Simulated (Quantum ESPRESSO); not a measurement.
# KI: band edges, effective masses and transport

Wanted: the gap, valleys, effective masses and constant-relaxation-time transport of KI.

Main program and level: Quantum ESPRESSO 7.5; DFT LDA, scalar-relativistic, plane waves, PseudoDojo norm-conserving pseudopotentials.

## (1) The starting structure

The structure is cubic, space group Fm-3m (No. 225). Conventional cell: a = 7.066 Å, b = 7.066 Å, c = 7.066 Å, α = 90.00°, β = 90.00°, γ = 90.00°. Nearest to K lie 6 I at 3.53 Å. I has 6 K at 3.53 Å nearest. Farther neighbours and most contacts between anions are not listed.

## (2) A first look on a coarse mesh

A cheap first run: it tells metal from semiconductor and sets the mesh and the occupations of what follows.

The input, probe.in:

```
&CONTROL
  calculation = 'scf'
  prefix      = 'x'
  outdir      = './tmp'
  pseudo_dir  = './pseudo'
  tprnfor     = .true.
  tstress     = .true.
  verbosity   = 'high'
/
&SYSTEM
  ibrav       = 0
  nat         = 2
  ntyp        = 2
  ecutwfc     = 72.0
  occupations = 'smearing'
  smearing    = 'gaussian'
  degauss     = 0.01
/
&ELECTRONS
  conv_thr         = 1.0d-07
  mixing_beta      = 0.7
  electron_maxstep = 100
/
ATOMIC_SPECIES
 K      39.0983  K.upf
 I     126.9045  I.upf
CELL_PARAMETERS angstrom
     0.000000000    3.532775000    3.532775000
     3.532775000    0.000000000    3.532775000
     3.532775000    3.532775000    0.000000000
ATOMIC_POSITIONS crystal
 K      0.000000000   0.000000000   0.000000000
 I      0.500000000   0.500000000   0.500000000
K_POINTS automatic
 4 4 4 0 0 0
```

The run is started by

```console
OMP_NUM_THREADS=1 mpirun -n 8 pw.x -nk 8 -in probe.in > probe.out
```

The log of the run:

```text
Program PWSCF v.7.5

     This program is part of the open-source Quantum ESPRESSO suite
     for quantum simulation of materials; please cite
         "P. Giannozzi et al., J. Phys.:Condens. Matter 21 395502 (2009);
         "P. Giannozzi et al., J. Phys.:Condens. Matter 29 465901 (2017);
         "P. Giannozzi et al., J. Chem. Phys. 152 154105 (2020);
     in publications or presentations arising from this work. More details at

     Message from routine setup:
     using ibrav=0 with symmetry is DISCOURAGED, use correct ibrav instead

     G-vector sticks info
     --------------------
     sticks:   dense  smooth     PW     G-vecs:    dense   smooth      PW
     Sum        1777    1777    499                49229    49229    7391

     Using Slab Decomposition

     bravais-lattice index     =            0
     lattice parameter (alat)  =       9.4413  a.u.
     unit-cell volume          =     595.0789 (a.u.)^3
     number of atoms/cell      =            2
     number of atomic types    =            2
     number of electrons       =        16.00
     number of Kohn-Sham states=           12
     kinetic-energy cutoff     =      72.0000  Ry
     charge density cutoff     =     288.0000  Ry
     scf convergence threshold =      1.0E-07
     mixing beta               =       0.7000
     number of iterations used =            8  plain     mixing
     Exchange-correlation= SLA  PW   NOGX NOGC
                           (   1   4   0   0   0   0   0)

     celldm(1)=   9.441258  celldm(2)=   0.000000  celldm(3)=   0.000000
     celldm(4)=   0.000000  celldm(5)=   0.000000  celldm(6)=   0.000000

     crystal axes: (cart. coord. in units of alat)
               a(1) = (   0.000000   0.707107   0.707107 )
               a(2) = (   0.707107   0.000000   0.707107 )
               a(3) = (   0.707107   0.707107   0.000000 )

     reciprocal axes: (cart. coord. in units 2 pi/alat)
               b(1) = ( -0.707107  0.707107  0.707107 )
               b(2) = (  0.707107 -0.707107  0.707107 )
               b(3) = (  0.707107  0.707107 -0.707107 )

     PseudoPot. # 1 for K  read from file:
     ./pseudo/K.upf
     Pseudo is Norm-conserving + core correction, Zval =  9.0
     Using radial grid of 2170 points,  6 beta functions with:
                l(1) =   0
                l(2) =   0
                l(3) =   1
                l(4) =   1
                l(5) =   2
                l(6) =   2

     PseudoPot. # 2 for I  read from file:
     ./pseudo/I.upf
     Pseudo is Norm-conserving + core correction, Zval =  7.0
     Using radial grid of 1182 points,  6 beta functions with:
                l(1) =   0
                l(2) =   0
                l(3) =   1
                l(4) =   1
                l(5) =   2
                l(6) =   2

     atomic species   valence    mass     pseudopotential
     K                 9.00    39.09830     K ( 1.00)
     I                 7.00   126.90450     I ( 1.00)

     48 Sym. Ops., with inversion, found

                                    s                        frac. trans.

      isym =  1     identity

 cryst.   s( 1) = (     1          0          0      )
                  (     0          1          0      )
                  (     0          0          1      )

 cart.    s( 1) = (  1.0000000 -0.0000000  0.0000000 )
                  ( -0.0000000  1.0000000  0.0000000 )
                  ( -0.0000000  0.0000000  1.0000000 )

      isym =  2     180 deg rotation - cart. axis [0,0,1]

 cryst.   s( 2) = (     0          1         -1      )
                  (     1          0         -1      )
                  (     0          0         -1      )

 cart.    s( 2) = ( -1.0000000  0.0000000  0.0000000 )
                  (  0.0000000 -1.0000000  0.0000000 )
                  (  0.0000000 -0.0000000  1.0000000 )

      isym =  3     180 deg rotation - cart. axis [0,1,0]

 cryst.   s( 3) = (     0         -1          1      )
                  (     0         -1          0      )
                  (     1         -1          0      )

 cart.    s( 3) = ( -1.0000000 -0.0000000 -0.0000000 )
                  (  0.0000000  1.0000000 -0.0000000 )
                  (  0.0000000  0.0000000 -1.0000000 )

      isym =  4     180 deg rotation - cart. axis [1,0,0]

 cryst.   s( 4) = (    -1          0          0      )
                  (    -1          0          1      )
                  (    -1          1          0      )

 cart.    s( 4) = (  1.0000000  0.0000000 -0.0000000 )
                  ( -0.0000000 -1.0000000 -0.0000000 )
                  ( -0.0000000 -0.0000000 -1.0000000 )

      isym =  5     180 deg rotation - cart. axis [1,1,0]

 cryst.   s( 5) = (    -1          0          1      )
[...]
cart.    s( 5) = ( -0.0000000  1.0000000 -0.0000000 )
[...]
isym =  6     180 deg rotation - cart. axis [1,-1,0]

 cryst.   s( 6) = (     0         -1          0      )
[...]
cart.    s( 6) = (  0.0000000 -1.0000000 -0.0000000 )
[...]
isym =  7      90 deg rotation - cart. axis [0,0,-1]

 cryst.   s( 7) = (     0          1          0      )
[...]
cart.    s( 7) = (  0.0000000  1.0000000  0.0000000 )
[...]
isym =  8      90 deg rotation - cart. axis [0,0,1]

 cryst.   s( 8) = (     1          0         -1      )
[...]
cart.    s( 8) = ( -0.0000000 -1.0000000  0.0000000 )
[...]
isym =  9     180 deg rotation - cart. axis [1,0,1]

 cryst.   s( 9) = (    -1          1          0      )
[...]
cart.    s( 9) = (  0.0000000  0.0000000  1.0000000 )
[...]
isym = 10     180 deg rotation - cart. axis [-1,0,1]

 cryst.   s(10) = (     0          0         -1      )
[...]
cart.    s(10) = ( -0.0000000  0.0000000 -1.0000000 )
[...]
isym = 11      90 deg rotation - cart. axis [0,1,0]

 cryst.   s(11) = (     0          0          1      )
[...]
cart.    s(11) = ( -0.0000000 -0.0000000  1.0000000 )
[...]
isym = 12      90 deg rotation - cart. axis [0,-1,0]

 cryst.   s(12) = (     1         -1          0      )
[...]
cart.    s(12) = (  0.0000000 -0.0000000 -1.0000000 )
[...]
isym = 13     180 deg rotation - cart. axis [0,1,1]

 cryst.   s(13) = (     1          0          0      )
[...]
cart.    s(13) = ( -1.0000000  0.0000000 -0.0000000 )
[...]
---- Real-time Memory Report at c_bands before calling an iterative solver
            78 MiB given to the printing process from OS
            51 MiB allocation reported by mallinfo(arena+hblkhd)
------------------
     ethr =  5.55E-07,  avg # of iterations =  6.8

     total energy              =     -86.08744844 Ry
     estimated scf accuracy    <       0.00000255 Ry

     iteration #  5     ecut=    72.00 Ry     beta= 0.70
     Davidson diagonalization with overlap

---- Real-time Memory Report at c_bands before calling an iterative solver
            80 MiB given to the printing process from OS
            53 MiB allocation reported by mallinfo(arena+hblkhd)
------------------
     ethr =  1.60E-08,  avg # of iterations =  2.8

     End of self-consistent calculation

          k = 0.0000 0.0000 0.0000 (  6183 PWs)   bands (ev):

   -27.0811 -10.7635 -10.7635 -10.7635  -9.5112   1.1097   1.1097   1.1097
     4.7114   7.4085   7.4085   7.4086

     occupation numbers
     1.0000   1.0000   1.0000   1.0000   1.0000   1.0000   1.0000   1.0000
     0.0000   0.0000   0.0000   0.0000

          k = 0.1768 0.1768-0.1768 (  6120 PWs)   bands (ev):

   -27.0800 -10.8575 -10.7649 -10.7649  -9.3537   0.3033   0.9249   0.9249
     5.8520   7.4532   8.0260   8.0260

     occupation numbers
     1.0000   1.0000   1.0000   1.0000   1.0000   1.0000   1.0000   1.0000
     0.0000   0.0000   0.0000   0.0000

          k =-0.3536-0.3536 0.3536 (  6164 PWs)   bands (ev):

   -27.0789 -10.9360 -10.7663 -10.7663  -9.2090  -0.2739   0.7581   0.7581
     6.3574   8.5566   9.0902   9.0903

     occupation numbers
     1.0000   1.0000   1.0000   1.0000   1.0000   1.0000   1.0000   1.0000
     0.0000   0.0000   0.0000   0.0000

          k = 0.3536 0.0000 0.0000 (  6126 PWs)   bands (ev):

   -27.0796 -10.8323 -10.7734 -10.7734  -9.3687   0.2828   0.8961   0.8961
     6.0857   6.4072   8.8048   9.0131

     occupation numbers
     1.0000   1.0000   1.0000   1.0000   1.0000   1.0000   1.0000   1.0000
     0.0000   0.0000   0.0000   0.0000

          k =-0.1768-0.5303 0.5303 (  6132 PWs)   bands (ev):

   -27.0785 -10.8688 -10.7842 -10.7749  -9.2854   0.0307   0.5432   0.7438
     6.5309   7.5519   8.2077   9.2162

     occupation numbers
     1.0000   1.0000   1.0000   1.0000   1.0000   1.0000   1.0000   1.0000
     0.0000   0.0000   0.0000   0.0000

          k = 0.0000-0.3536 0.3536 (  6141 PWs)   bands (ev):

   -27.0789 -10.8842 -10.7857 -10.7664  -9.2699   0.0309   0.5869   0.7688
     6.9821   7.4124   8.1077   8.6376

     occupation numbers
     1.0000   1.0000   1.0000   1.0000   1.0000   1.0000   1.0000   1.0000
     0.0000   0.0000   0.0000   0.0000

          k =-0.7071 0.0000 0.0000 (  6130 PWs)   bands (ev):

   -27.0781 -10.8131 -10.7835 -10.7835  -9.3684   0.0738   0.7308   0.7308
     5.8076   6.5912   9.6055   9.6096

     occupation numbers
     1.0000   1.0000   1.0000   1.0000   1.0000   1.0000   1.0000   1.0000
     0.0000   0.0000   0.0000   0.0000

          k =-0.7071 0.3536 0.0000 (  6080 PWs)   bands (ev):

   -27.0781 -10.8239 -10.7982 -10.7982  -9.3004   0.3521   0.3521   0.4809
     7.3512   7.3513   7.5033   9.0271

     occupation numbers
     1.0000   1.0000   1.0000   1.0000   1.0000   1.0000   1.0000   1.0000
     0.0000   0.0000   0.0000   0.0000

     the Fermi energy is     3.5805 ev

!    total energy              =     -86.08744974 Ry
     estimated scf accuracy    <       0.00000008 Ry
     smearing contrib. (-TS)   =      -0.00000000 Ry
     internal energy E=F+TS    =     -86.08744974 Ry

     The total energy is F=E-TS. E is the sum of the following terms:
     one-electron contribution =     -29.81039268 Ry
     hartree contribution      =      19.04931185 Ry
     xc contribution           =     -20.40269332 Ry
     ewald contribution        =     -54.92367560 Ry

     convergence has been achieved in   5 iterations

     Forces acting on atoms (cartesian axes, Ry/au):

     atom    1 type  1   force =    -0.00000000   -0.00000000   -0.00000000
     atom    2 type  2   force =    -0.00000000   -0.00000000   -0.00000000
     The non-local contrib.  to forces
     atom    1 type  1   force =     0.00000000   -0.00000000    0.00000000
     atom    2 type  2   force =    -0.00000000    0.00000000   -0.00000000
     The ionic contribution  to forces
     atom    1 type  1   force =     0.00000000    0.00000000    0.00000000
     atom    2 type  2   force =     0.00000000   -0.00000000    0.00000000
     The local contribution  to forces
     atom    1 type  1   force =     0.00000000   -0.00000000    0.00000000
     atom    2 type  2   force =    -0.00000000   -0.00000000   -0.00000000
     The core correction contribution to forces
     atom    1 type  1   force =     0.00000000    0.00000000    0.00000000
     atom    2 type  2   force =    -0.00000000    0.00000000   -0.00000000
     The Hubbard contrib.    to forces
     atom    1 type  1   force =     0.00000000    0.00000000    0.00000000
     atom    2 type  2   force =     0.00000000    0.00000000    0.00000000
     The SCF correction term to forces
     atom    1 type  1   force =    -0.00000000   -0.00000000   -0.00000000
     atom    2 type  2   force =     0.00000000   -0.00000000   -0.00000000

     Total force =     0.000000     Total SCF correction =     0.000000

     Computing stress (Cartesian axis) and pressure

          total   stress  (Ry/bohr**3)                   (kbar)     P=      -13.13
  -0.00008927  -0.00000000  -0.00000000          -13.13       -0.00       -0.00
  -0.00000000  -0.00008927  -0.00000000           -0.00      -13.13       -0.00
  -0.00000000  -0.00000000  -0.00008927           -0.00       -0.00      -13.13

     kinetic stress (kbar)   4422.38     -0.00      0.00
                               -0.00   4422.38      0.00
                                0.00      0.00   4422.38

     local   stress (kbar)  -4345.77     -0.00      0.00
                               -0.00  -4345.77     -0.00
                                0.00     -0.00  -4345.77

     nonloc. stress (kbar)   4202.57      0.00     -0.00
                                0.00   4202.57      0.00
                               -0.00      0.00   4202.57

     hartree stress (kbar)   1569.68      0.00      0.00
                                0.00   1569.68      0.00
                                0.00      0.00   1569.68

     exc-cor stress (kbar)    550.51      0.00      0.00
                                0.00    550.51      0.00
                                0.00      0.00    550.51

     corecor stress (kbar)  -1886.74     -0.00     -0.00
                               -0.00  -1886.74     -0.00
                               -0.00     -0.00  -1886.74

     ewald   stress (kbar)  -4525.76      0.00     -0.00
                                0.00  -4525.76      0.00
                               -0.00      0.00  -4525.76

     hubbard stress (kbar)      0.00      0.00      0.00
                                0.00      0.00      0.00
                                0.00      0.00      0.00

     DFT-D   stress (kbar)      0.00      0.00      0.00
[...]
XDM     stress (kbar)      0.00      0.00      0.00
[...]
dft-nl  stress (kbar)      0.00      0.00      0.00
                                0.00      0.00      0.00
                                0.00      0.00      0.00

     TS-vdW  stress (kbar)      0.00      0.00      0.00
                                0.00      0.00      0.00
                                0.00      0.00      0.00

     MDB     stress (kbar)      0.00      0.00      0.00
                                0.00      0.00      0.00
                                0.00      0.00      0.00

     3D-RISM stress (kbar)      0.00      0.00      0.00
                                0.00      0.00      0.00
                                0.00      0.00      0.00

     Writing all to output data dir ./tmp/x.save/ :
     XML data file, charge density, pseudopotentials, collected wavefunctions

   JOB DONE.
```

Wall time 2.3 s (8 MPI ranks of Intel Xeon 6975P-C (Granite Rapids), shared host); peak memory 0.08 GiB.

A gap read on the k-mesh alone can miss the band edges.

Numbers from this step:

* free energy: -1171.2794 eV
* energy per atom: -585.6397 eV
* volume per atom: 44.09 Å³
* pressure: -1.313 GPa
* gap on the ground-state mesh: 3.602 eV

The cell starts stretched (-1.3 GPa), and the mesh shows a gap of 3.60 eV.

(Part 1 of 3 ends here.)

[Launcher and loader lines and one remark on files are left out of these logs.]

[Logs are printed without paths, hosts, clocks, repeated set-up lines and the standing remarks that a program may print on its own settings, such as how far it seeks lower states.]

[Hosts, paths, dates, database ids (printed as entryN), source tags and the programs' standing remarks are cut or masked in the printed files.]
